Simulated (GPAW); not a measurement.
## Energy-loss spectra of GaSb at finite momentum

Wanted: the plasmon energy of GaSb and how it moves with q. The cell comes from an older database entry, whose edges can differ from later determinations, mostly by under a per cent.

Main program and level: GPAW 26.7.0; DFT, LDA, plane-wave PAW (GPAW data sets), scalar-relativistic, RPA, finite momentum transfer.

This is a report of a sequence of runs, with most program output left out.

The database entry behind the starting cell differs from later determinations by our own check (about 0.4 % long), so it need not match the best structure at ambient conditions.

### 1. The starting structure

It takes space group F-43m (No. 216, cubic). The conventional cell has a = 6.118 Å, b = 6.118 Å, c = 6.118 Å, α = 90.00°, β = 90.00°, γ = 90.00°. Nearest to Sb lie 4 Ga at 2.65 Å. Nearest to Ga lie 4 Sb at 2.65 Å. Farther neighbours are not listed.

As a file:

```
Sb Ga
1.0
     0.00000    3.05900    3.05900
     3.05900    0.00000    3.05900
     3.05900    3.05900    0.00000
Sb Ga
1 1
Direct
  0.75000 0.75000 0.75000
  0.00000 0.00000 0.00000
```

### 2. Ground state

First the ground state: is it a metal or has it a gap?

This step: DFT, LDA, plane-wave PAW (GPAW data sets), scalar-relativistic, ground state (GPAW 26.7.0).

gs.py reads:

```python
from ase import Atoms
from ase.dft.bandgap import bandgap
from gpaw import GPAW, PW, FermiDirac

atoms = Atoms(['Sb', 'Ga'],
              cell=[[0.000000000000, 3.059000000000, 3.059000000000],
                    [3.059000000000, 0.000000000000, 3.059000000000],
                    [3.059000000000, 3.059000000000, 0.000000000000]],
              scaled_positions=[[0.750000000000, 0.750000000000, 0.750000000000],
                                [0.000000000000, 0.000000000000, 0.000000000000]],
              pbc=[True, True, True])
atoms.calc = GPAW(mode=PW(450), xc='LDA', kpts={'size': (6, 6, 6), 'gamma': True},
                  occupations=FermiDirac(0.05), maxiter=150, txt='gs.txt')
print('energy (eV)', atoms.get_potential_energy())
print('Fermi level (eV)', atoms.calc.get_fermi_level())
print('valence electrons', atoms.calc.get_number_of_electrons())
print('gap (eV)', bandgap(atoms.calc, output=None)[0])
print('direct gap (eV)', bandgap(atoms.calc, direct=True, output=None)[0])
atoms.calc.write('gs.gpw')
```

Launch:

```console
$ OMP_NUM_THREADS=1 python gs.py
```

Run time: 6.2 s. Hardware: 1 thread of Arm Neoverse V1, shared host; peak memory 0.16 GiB.

Numbers from this step:

* energy: -8.904 eV
* Fermi energy: 4.604 eV
* electrons: 18

There are states at the Fermi level within the smearing, so the occupations stay smeared.

### 3. Bands for the response

At the fixed density, many empty bands are solved on the mesh of the response, since the spectrum sums over them.

This step: DFT, LDA, plane-wave PAW (GPAW data sets), scalar-relativistic, bands at fixed density (GPAW 26.7.0).

nscf.py reads:

```python
from ase.dft.bandgap import bandgap
from gpaw import GPAW, FermiDirac

calc = GPAW('gs.gpw').fixed_density(kpts={'size': (14, 14, 14), 'gamma': True}, nbands=44, convergence={'bands': 38},
                                    occupations=FermiDirac(0.05), txt='nscf.txt')
print('gap (eV)', bandgap(calc, output=None)[0])
print('direct gap (eV)', bandgap(calc, direct=True, output=None)[0])
print('top band over the Fermi level (eV)', min(calc.get_eigenvalues(kpt=k)[37] for k in range(len(calc.get_ibz_k_points()))) - calc.get_fermi_level())
calc.write('full.gpw', mode='all')
```

Launch:

```console
$ OMP_NUM_THREADS=1 python nscf.py
```

Wall time 3.1 min (1 thread); peak memory 0.28 GiB.

### 4. Loss at finite momentum

The inverse dielectric function at finite momentum is what electrons and inelastic X-rays measure.

This step: DFT, LDA, plane-wave PAW (GPAW data sets), scalar-relativistic, RPA, finite momentum transfer (GPAW 26.7.0).

eels.py reads:

```python
import numpy as np
from gpaw.response.df import DielectricFunction

df = DielectricFunction('full.gpw', frequencies={'type': 'nonlinear', 'domega0': 0.03, 'omega2': 8},
                        ecut=50,
                        eta=0.2,
                        nbands=38,
                        txt='df.txt')
for i, q_c in enumerate([[0.0000000000, 0.0714285714, 0.0000000000], [0.0000000000, 0.2142857143, 0.0000000000], [0.0000000000, 0.3571428571, 0.0000000000], [0.0000000000, 0.5000000000, 0.0000000000]]):
    df.get_eels_spectrum(xc='RPA', q_c=np.array(q_c), filename=f'eels_{i}.csv')
```

Launch:

```console
$ OMP_NUM_THREADS=1 python eels.py
```

The job ended after 3.1 min (1 thread; peak memory 0.32 GiB).

Read-outs, printed or worked out from the files:

* centre of weight of the strongest loss peak in the window: 14.88 eV

The momentum lies along (0.58, -0.58, 0.58); shown as far as the bands summed reach, 28 eV. The loss function −Im 1/ε(q,E) by energy loss; read off at these points:

```csv
energy loss (eV),q = 0.13 Å⁻¹,q = 0.38 Å⁻¹,q = 0.64 Å⁻¹,q = 0.89 Å⁻¹
0.0,0,0,0,0
1.0,0.0102,0.00411,0.00448,0.00385
2.0,0.0358,0.0138,0.00990,0.00841
3.0,0.0512,0.0393,0.0268,0.0238
4.0,0.0645,0.0682,0.0553,0.0520
5.0,0.0891,0.0978,0.0859,0.0934
6.0,0.124,0.103,0.106,0.0990
7.0,0.182,0.187,0.146,0.135
8.0,0.271,0.239,0.196,0.166
9.0,0.330,0.302,0.270,0.217
10.0,0.435,0.402,0.368,0.272
11.0,0.719,0.587,0.454,0.317
12.0,1.14,0.839,0.554,0.431
13.0,1.74,1.36,0.818,0.561
14.0,2.98,2.31,1.43,0.878
14.7,3.32,2.97,1.80,1.15
15.0,3.27,3.17,2.02,1.19
15.1,3.23,3.20,2.10,1.19
15.7,2.84,3.09,2.49,1.30
16.0,2.77,3.07,2.47,1.32
17.0,1.64,1.87,2.23,1.43
18.0,0.920,1.18,1.78,1.71
19.0,0.610,0.799,1.23,1.77
19.4,0.522,0.687,1.05,1.91
20.0,0.426,0.530,0.832,1.55
21.0,0.296,0.399,0.601,1.10
22.0,0.244,0.291,0.421,0.690
23.0,0.182,0.211,0.284,0.430
24.0,0.142,0.170,0.190,0.292
25.0,0.122,0.125,0.139,0.213
26.0,0.0841,0.0836,0.100,0.149
27.0,0.0541,0.0623,0.0774,0.110
28.0,0.0456,0.0487,0.0586,0.0794
```

The loss function −Im 1/ε(q,E) (q = 0.13 Å⁻¹) has its highest peak at 14.7 eV.

### 5. Summary of results

| Quantity | Value |
| --- | --- |
| centre of weight of the strongest loss peak in the window (loss at finite momentum, q = 0.13 per Å) | 14.9 eV |

**Reading.** At q = 0.13 Å⁻¹ the loss function has distinct maxima near 14.7 eV. Loss at finite momentum: the centre of weight of the main loss peak, taken over the points above half height, moves from 14.9 eV at q = 0.13 Å⁻¹ to 16.3 eV at 0.64 Å⁻¹. Heights and fine structure depend on the k-mesh and the broadening typed. Spin-orbit coupling is left out although heavy atoms are present. The window ends at 28 eV, and stronger loss can lie above it. 

[Machine, clock and banner lines and Python warnings are left out of the logs.]

[Logs are printed without paths, hosts, clocks, repeated set-up lines and the standing remarks that a program may print on its own settings, such as how far it seeks lower states.]

[Hosts, paths, dates, database ids (printed as entryN), source tags and the programs' standing remarks are cut or masked in the printed files.]
